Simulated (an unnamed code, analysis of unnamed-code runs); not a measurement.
# Can an added hole hop between F atoms in NaAsF6 (R-3)?

Question: does an added hole stay on the F atom where it is started in NaAsF6 (R-3), and if so, how high is the barrier for a hop to another F site nearby? Model: a cell of 64 host atoms.

Method: plane-wave PAW DFT, PBEsol+U; relaxation of all atoms of a supercell at fixed charge in a uniform background; PAW set soft_1, in the unnamed code.

Most raw output is cut from this account.

## (1) Set-up

The cell holds 64 atoms: 8 Na, 8 As and 48 F. Its edges and angles: a = 11.311 Å, b = 11.311 Å, c = 11.311 Å, α = 56.9°, β = 56.9°, γ = 56.9°. It derives from NaAsF6 (space group R-3). Nearest the centre at fractional (0.500, 0.250, 0.750): F47 at 1.63 Å, F12 at 1.63 Å, F48 at 2.40 Å, F13 at 2.40 Å, F30 at 2.69 Å, F59 at 2.69 Å, As34 at 2.69 Å, As58 at 2.69 Å.

Hubbard terms: F p 8.0 eV. They were chosen, not fitted, to curb self-interaction in the shells named, the trial site's among them. The two sites are F12 and F47. The cell's shortest repeat is 10.8 Å.

## (2) The cell without the carrier

The neutral cell is relaxed first, from small random displacements, so that bond lengths and moments with the carrier can be set beside those of a relaxed cell without it.

The input, neutral.relax/input.yaml:

```yaml
crystal:
  lattice:
    - [5.38841838, 3.1110048, 9.4462889]
    - [-5.38841838, 3.1110048, 9.4462889]
    - [0.0, -6.22200961, 9.4462889]
  atoms:
    - { symbol: Na, position: [0.25, 0.25, 0.25] }
    - { symbol: As, position: [0.0, 0.0, 0.0] }
    - { symbol: F, position: [0.104584, 0.447286, 0.341168] }
    - { symbol: F, position: [0.447286, 0.341168, 0.104584] }
    - { symbol: F, position: [0.341168, 0.104584, 0.447286] }
    - { symbol: F, position: [0.395416, 0.052714, 0.158832] }
    - { symbol: F, position: [0.052714, 0.158832, 0.395416] }
    - { symbol: F, position: [0.158832, 0.395416, 0.052714] }
[... 52 atom lines left out ...]
    - { symbol: F, position: [0.841168, 0.604584, 0.947286] }
    - { symbol: F, position: [0.895416, 0.552714, 0.658832] }
    - { symbol: F, position: [0.552714, 0.658832, 0.895416] }
    - { symbol: F, position: [0.658832, 0.895416, 0.552714] }
basis:
  ecutwfc: 420
  xc_grid: 2
hamiltonian:
  xc: pbesol
  hubbard:
    sites: [{ species: F, l: p, u_eff: 8.0 }]
    projectors: ortho-atomic
  pseudopotentials: { kind: paw, paw: { folder: soft_1 }, xc_functional: pbe }
kpoints:
  mp_grid: { grid: [1, 1, 1] }
scf:
  occupations: { method: fermi_dirac, width: 0.01 }
  max_iter: 120
  lower_state_search: "off"
output:
  forces: true
relax:
  f_tol: 0.02
  max_steps: 70
  random_displacement: { amplitude: 0.04, seed: 5089 }
checkpoint:
  write: "../neutral.relax.run"
  compress: false
  write_wavefunctions: true
  write_every: 100000
```

Launch:

```
> dft run input.yaml --threads 8 --pin off --max-ram 17899MiB --backend cpu --events-out ev --progress --plain --runs-dir out
```

It took 19 s on 8 threads of Arm Neoverse V2, shared host; peak memory 1.4 GiB.

The largest displacement from an ideal site is 0.153 Å.

## (3) The hole on the first site

The nearest neighbour or neighbours of the site start displaced and the site's starting moment is changed by the carrier's spin, since a carrier doesn't trap itself in the undistorted lattice.

The input, A.relax/input.yaml:

```yaml
crystal:
  lattice:
    - [5.38841838, 3.1110048, 9.4462889]
    - [-5.38841838, 3.1110048, 9.4462889]
    - [0.0, -6.22200961, 9.4462889]
  atoms:
    - { symbol: Na, position: [0.249999, 0.249422, 0.249974] }
    - { symbol: As, position: [-0.00032, -7.6e-05, -0.000118] }
    - { symbol: F, position: [0.107376, 0.432866, 0.353782] }
    - { symbol: F, position: [0.433606, 0.353111, 0.108001] }
    - { symbol: F, position: [0.35431, 0.106959, 0.433069] }
    - { symbol: F, position: [0.391889, 0.066543, 0.14559] }
    - { symbol: F, position: [0.066823, 0.145116, 0.392433] }
    - { symbol: F, position: [0.146125, 0.391873, 0.066518] }
[... 52 atom lines left out ...]
    - { symbol: F, position: [0.85419, 0.607085, 0.933251] }
    - { symbol: F, position: [0.892346, 0.566361, 0.645547] }
    - { symbol: F, position: [0.566539, 0.645304, 0.892514] }
    - { symbol: F, position: [0.646013, 0.892189, 0.566623] }
total_charge: 1
basis:
  ecutwfc: 420
  xc_grid: 2
hamiltonian:
  xc: pbesol
  hubbard:
    sites: [{ species: F, l: p, u_eff: 8.0 }]
    projectors: ortho-atomic
  pseudopotentials: { kind: paw, paw: { folder: soft_1 }, xc_functional: pbe }
kpoints:
  mp_grid: { grid: [1, 1, 1] }
magnetization:
  spin_polarized: true
  initial_magnetization: 1
  spin_locking: { lock_magnetization: hard }
scf:
  occupations: { method: fermi_dirac, width: 0.01 }
  max_iter: 120
  lower_state_search: "off"
output:
  forces: true
relax:
  f_tol: 0.015
  max_steps: 70
  escape_saddle: false
checkpoint:
  write: "../A.relax.run"
  compress: false
  write_wavefunctions: true
  write_every: 100000
```

It took 85 s on 8 threads; peak memory 2.1 GiB; 11 min of CPU time.

Step by step:

```csv
step,energy less that of the first step (eV),largest force component (eV/Å)
1,0.0000,9.0689
2,-1.1994,3.3779
3,-1.8306,0.6410
4,-1.9549,0.5223
5,-2.0234,0.2523
6,-2.0368,0.2381
7,-2.0417,0.1217
8,-2.0437,0.0454
9,-2.0447,0.0239
10,-2.0449,0.0083
```

The atoms that moved most (Å):

```csv
atom,dx,dy,dz,length
F12,0.696,-0.247,-0.210,0.767
F15,-0.390,-0.153,-0.080,0.426
F52,0.371,0.114,0.061,0.393
F55,-0.229,0.222,0.160,0.357
F45,0.074,-0.311,-0.153,0.354
Na9,-0.101,-0.280,-0.190,0.353
Na49,-0.015,0.266,0.182,0.323
F24,-0.089,0.273,0.134,0.317
```

The moves above count from the input, in which the site's nearest neighbours were already displaced; the distances below compare with the cell without the carrier.

Distances from F12 without and with the hole:

```csv
atom,without (Å),with (Å)
As58,1.71,2.66
Na9,2.29,2.57
F35,2.42,2.73
F21,2.42,2.96
F48,2.43,2.77
F30,2.43,2.93
```

The largest changes of the moments are 0.96 μB on F12, 0.00 μB on F47 and 0.00 μB on F39. The largest part sits on the chosen site.

## (4) The hole on the second site

The same start is made on the second site, to get the end of the hop.

The input, B.relax/input.yaml:

```yaml
crystal:
  lattice:
    - [5.38841838, 3.1110048, 9.4462889]
    - [-5.38841838, 3.1110048, 9.4462889]
    - [0.0, -6.22200961, 9.4462889]
  atoms:
    - { symbol: Na, position: [0.249999, 0.249422, 0.249974] }
    - { symbol: As, position: [-0.00032, -7.6e-05, -0.000118] }
[... 9 atom lines left out ...]
    - { symbol: F, position: [0.432859, 0.353958, 0.60761] }
    - { symbol: F, position: [0.353973, 0.107085, 0.932936] }
[... 16 atom lines left out ...]
    - { symbol: F, position: [0.391981, 0.566536, 0.645914] }
[... 16 atom lines left out ...]
    - { symbol: F, position: [0.566352, 0.145696, 0.89205], spin: 1.0 }
    - { symbol: F, position: [0.645501, 0.392125, 0.566735] }
[... 9 atom lines left out ...]
    - { symbol: As, position: [0.4996, 0.49985, 0.499991] }
[... 5 atom lines left out ...]
    - { symbol: F, position: [0.646013, 0.892189, 0.566623] }
total_charge: 1
basis:
  ecutwfc: 420
  xc_grid: 2
hamiltonian:
  xc: pbesol
  hubbard:
    sites: [{ species: F, l: p, u_eff: 8.0 }]
    projectors: ortho-atomic
  pseudopotentials: { kind: paw, paw: { folder: soft_1 }, xc_functional: pbe }
kpoints:
  mp_grid: { grid: [1, 1, 1] }
magnetization:
  spin_polarized: true
  initial_magnetization: 1
  spin_locking: { lock_magnetization: hard }
scf:
  occupations: { method: fermi_dirac, width: 0.01 }
  max_iter: 120
  lower_state_search: "off"
output:
  forces: true
relax:
  f_tol: 0.015
  max_steps: 70
  escape_saddle: false
checkpoint:
  write: "../B.relax.run"
  compress: false
  write_wavefunctions: true
  write_every: 100000
```

Wall time 85 s (8 threads); peak memory 2.1 GiB.

Distances from F47 without and with the hole:

```csv
atom,without (Å),with (Å)
As34,1.71,2.66
Na41,2.29,2.57
F56,2.42,2.96
F6,2.42,2.73
F13,2.43,2.77
F59,2.43,2.93
```

The largest changes of the moments are 0.96 μB on F47, 0.00 μB on F12 and 0.00 μB on F4. The largest part sits on the chosen site.

## (5) Points on the line between the two structures

All atoms move on the straight line between the two relaxed structures, 10.37 amu^1/2 Å long in mass-weighted terms. Each point starts from the state of the point before, once from either end, so that both localised states can be followed; the midpoint is also started with the carrier shared.

The input, A.x0500/input.yaml:

```yaml
crystal:
  lattice:
    - [5.38841838, 3.1110048, 9.4462889]
    - [-5.38841838, 3.1110048, 9.4462889]
    - [0.0, -6.22200961, 9.4462889]
  atoms:
    - { symbol: Na, position: [0.243936, 0.257462, 0.253412] }
    - { symbol: As, position: [-0.000189, -0.001084, 0.001019] }
[... 9 atom lines left out ...]
    - { symbol: F, position: [0.456337, 0.309708, 0.623825], spin: 1.0 }
    - { symbol: F, position: [0.34673, 0.09578, 0.942119] }
[... 16 atom lines left out ...]
    - { symbol: F, position: [0.400135, 0.562852, 0.64095] }
[... 16 atom lines left out ...]
    - { symbol: F, position: [0.543668, 0.190194, 0.875626] }
    - { symbol: F, position: [0.653276, 0.404117, 0.557342] }
[... 10 atom lines left out ...]
    - { symbol: F, position: [0.599872, 0.937047, 0.858514] }
[... 4 atom lines left out ...]
    - { symbol: F, position: [0.640481, 0.892791, 0.571708] }
total_charge: 1
basis:
  ecutwfc: 420
  xc_grid: 2
hamiltonian:
  xc: pbesol
  hubbard:
    sites: [{ species: F, l: p, u_eff: 8.0 }]
    projectors: ortho-atomic
  pseudopotentials: { kind: paw, paw: { folder: soft_1 }, xc_functional: pbe }
kpoints:
  mp_grid: { grid: [1, 1, 1] }
magnetization:
  spin_polarized: true
  initial_magnetization: 1
  spin_locking: { lock_magnetization: hard }
scf:
  occupations: { method: fermi_dirac, width: 0.01 }
  max_iter: 120
  lower_state_search: "off"
output:
  forces: true
  eigenvalues: true
  eigenstates: { localisation: true }
  write_density: true
  write_potential: true
  volumetric_format: npy
checkpoint:
  read: "../A.x0375.run"
  write: "../A.x0500.run"
  compress: false
  write_wavefunctions: true
  write_every: 100000
```

Elapsed: 23 s, on 8 threads; peak memory 2.1 GiB; 2.9 min of CPU time.

States next to the filling edge at the first k-point, on the run's own zero (eigenstates.tsv). The participation number counts the atoms that a state is spread over, of 64; bands count from 0.

```csv
spin,band,energy (eV),occupation,participation,largest share on,share
down,257,-4.464,1.00,4.9,F43,0.31
down,258,-4.414,1.00,5.0,F4,0.31
down,259,-4.383,1.00,4.5,F4,0.33
down,260,-2.900,1.00,1.5,F47,0.81
down,261,-2.675,1.00,1.1,F47,0.93
down,262,-2.540,1.00,1.2,F47,0.92
down,263,-0.960,0.00,1.1,F12,0.94
down,264,1.664,0.00,4.7,As58,0.39
down,265,3.759,0.00,6.1,As34,0.33
down,266,4.353,0.00,32.1,As42,0.09
down,267,4.613,0.00,10.8,As42,0.20
up,258,-4.464,1.00,4.9,F43,0.31
up,259,-4.414,1.00,5.0,F4,0.31
up,260,-4.383,1.00,4.5,F4,0.33
up,261,-2.933,1.00,1.5,F47,0.81
up,262,-2.782,1.00,1.1,F47,0.93
up,263,-2.659,1.00,1.1,F47,0.94
up,264,1.604,0.00,4.7,As58,0.39
up,265,3.756,0.00,6.1,As34,0.33
up,266,4.351,0.00,32.0,As42,0.09
up,267,4.613,0.00,10.8,As42,0.20
up,268,4.714,0.00,8.9,As10,0.27
```

Under PBEsol+U (8 eV) at the zone centre alone, the highest filled state is spin down, spread over 1 of 64 atoms, and the lowest empty one, 1.58 eV above it, is spin down, spread over 1 of 64 atoms.

The largest moments in the atoms' spheres: F12 0.91, F47 0.02, F35 0.00, F21 0.00, As58 0.00, F39 0.00 μB.

Spin density in the bc plane at fractional x = 0.500, through the centre, with atoms of F and As within 0.45 Å of it.

Ten even steps from '0' (-0.01 e/Å³) to '9' (0.52 e/Å³), each cell a mean:
```
00000000000000000000000000000000
00000000000000000000000000000000
00000000000000000000000000000000
00000000000000000000000000000000
00000000000000000000000000000000
00000000000000000000000000000000
00000000000000000000000000000000
00000000331000000000000000000000
00000000296100000000000000000000
00000000153000000000000000000000
00000000144100000000000000000000
00000000001100000000000000000000
00000000000000000000000000000000
00000000000000000000000000000000
00000000000000000000000000000000
00000000000000000000000000000000
00000000000000000000000000000000
00000000000000000000000000000000
00000000000000000000000000000000
00000000000000000000000000000000
00000000000000000000000000000000
00000000000000000000000000000000
00000000000000000000000000000000
00000000000000000000000000000000
```
Columns run along b (11.3 Å), rows up along c (11.3 Å). Atoms in or near the plane, at fractional coordinates: F at (0.31, 0.62), As at (0.99, 0.01), As at (0.00, 0.50), F at (0.19, 0.88), As at (0.50, 0.00), As at (0.51, 0.49).

Valence density in the bc plane at fractional x = 0.500, through the centre, with atoms of F and As within 0.45 Å of it. It is the smooth field of the valence electrons, not physical close to the nuclei.

Ten steps, logarithmic in the rise over the least value, from '_' (0 e/Å³) to '@' (31 e/Å³), each cell a mean:
```
%%++::....::..____________..::**%%##--::::::..____________..--##
--::....::====--..__________..::--==::::------..__________..::::
........::==**++--..________............::----::____________..::
..________..--==--..______________________......______________..
____________........____________________________________________
________________________________________________________________
________________________________________________________________
______________..::..____________________________________________
..____________::==++==..______......____________..::::....____..
....__________..--**++--........::::..__________..::----::......
++::..__________..::----::..::====--..____________..------::==**
@@##::....____________......--##@@%%--..____________....::::++@@
@@##==::::::..______________..++%%@@**::::::..____________..::**
--==::::--==--..____________....--++==::------..____________..::
........::----::..____________..........::--==--..__________....
..________......__________________________..::::..______________
________________________________________________________________
________________________________________________________________
________________________________________________________________
________________________________________________....____________
..______________..::::..______......__________..::----....__....
....____________..--==--::....::......__________::--==--::::::::
==....____________..------::++**++::..____________..----::--**##
%%==..______________..::::::**@@@@**::....____________....--##@@
```
Columns run along b (11.3 Å), rows up along c (11.3 Å). Atoms in or near the plane, at fractional coordinates: F at (0.31, 0.62), As at (0.99, 0.01), As at (0.00, 0.50), F at (0.19, 0.88), As at (0.50, 0.00), As at (0.51, 0.49).

Electrostatic potential energy in the bc plane at fractional x = 0.500, through the centre, with atoms of F and As within 0.45 Å of it. With pseudopotentials it is smooth inside the atoms' cores, unlike the true potential.

Ten even steps from '0' (-21 eV) to '9' (10 eV), each cell a mean:
```
73168899999986148713679999987415
10156115999998631102326999998752
65678300599999876446655899999887
88889852499999998888888999999998
99999999999999999999999999999999
99999999999999999999999999999999
99999988888999999999999999999999
99999887557888889999999999998889
88999986002677777889999998787777
47899987300254224678999997335312
22588998742352011147899998633024
95158899887763069613789999986239
87125789988876227940578999998524
11022048999887631210213899999863
64456447999998875323531589999987
88888889999999988777776789999999
99999999999999999888888999999999
99999999999999999999999999999999
99999999999999999999999999999999
99999999999988899999999988888889
89999999987877778899999974576667
57899999961353124789999983033112
23789999995230242268999998541155
82379999999861499416899999874179
```
Columns run along b (11.3 Å; values clipped at the 3rd and 97th percentile), rows up along c (11.3 Å). Atoms in or near the plane, at fractional coordinates: F at (0.31, 0.62), As at (0.99, 0.01), As at (0.00, 0.50), F at (0.19, 0.88), As at (0.50, 0.00), As at (0.51, 0.49).

Free energies from the first end:

```csv
started from,fraction,energy (eV),moment change on F12 (μB),on F47 (μB)
first site,0,0.000,0.96,0.00
first site,0.125,0.159,0.96,0.00
first site,0.25,0.554,0.95,0.00
first site,0.375,1.091,0.94,0.01
first site,0.5,1.714,0.91,0.03
first site,0.625,1.091,0.01,0.94
second site,0.875,0.159,0.00,0.96
second site,0.75,0.554,0.00,0.95
second site,0.625,1.091,0.01,0.94
second site,0.5,1.713,0.03,0.91
second site,0.375,1.091,0.94,0.01
shared,0.5,1.879,0.48,0.48
second site,1,0.000,0.00,0.96
```

## (6) Results

```
barrier forward                               : 1.71 eV
barrier backward                              : 1.71 eV
distance of the two sites without the carrier : 3.37 Å
carrier at the midpoint                       : on one site
```

On this line the hole must cross 1.71 eV to hop 3.37 Å; both ends have the same energy within 0.005 eV. At the midpoint the lowest state found keeps the carrier on one site, so the two localised curves cross in a cusp. This suggests weak coupling and a hop slower than the barrier alone implies, though U itself penalises the shared state. With an assumed attempt frequency of 1e13 per second the rate at 300 K would be 2e-16 per second for this barrier, if every crossing succeeded. A straight line need not be the lowest path, so the true barrier at this U can be lower, or higher if the ends can still break their symmetry. A shorter hop, 2.42 Å to F35, was not computed. No run compares the localised hole with one spread in the band, so its binding is unknown and the barrier may exceed it. Holes in halides commonly bind two halogen atoms into a pair. A U on single atoms favours the one-atom state followed here, and no pair was tried, so these numbers may not belong to the actual polaron. The program's search for lower electronic states was switched off in all runs, so that each state is followed; none is shown to be the lowest at its structure. No image-charge correction is applied; it nearly cancels along the line while the charge stays localised. What this leaves open: sampling at the zone centre alone can move energies of charged and open-shell states by tenths of an eV or more in cells of this size; gap and trapping depend on the U chosen (F p 8.0 eV).

[Logs are printed without paths, hosts, clocks, repeated set-up lines and the standing remarks that a program may print on its own settings, such as how far it seeks lower states.]

[Hosts, paths, dates, database ids (printed as entryN), source tags and the programs' standing remarks are cut or masked in the printed files.]
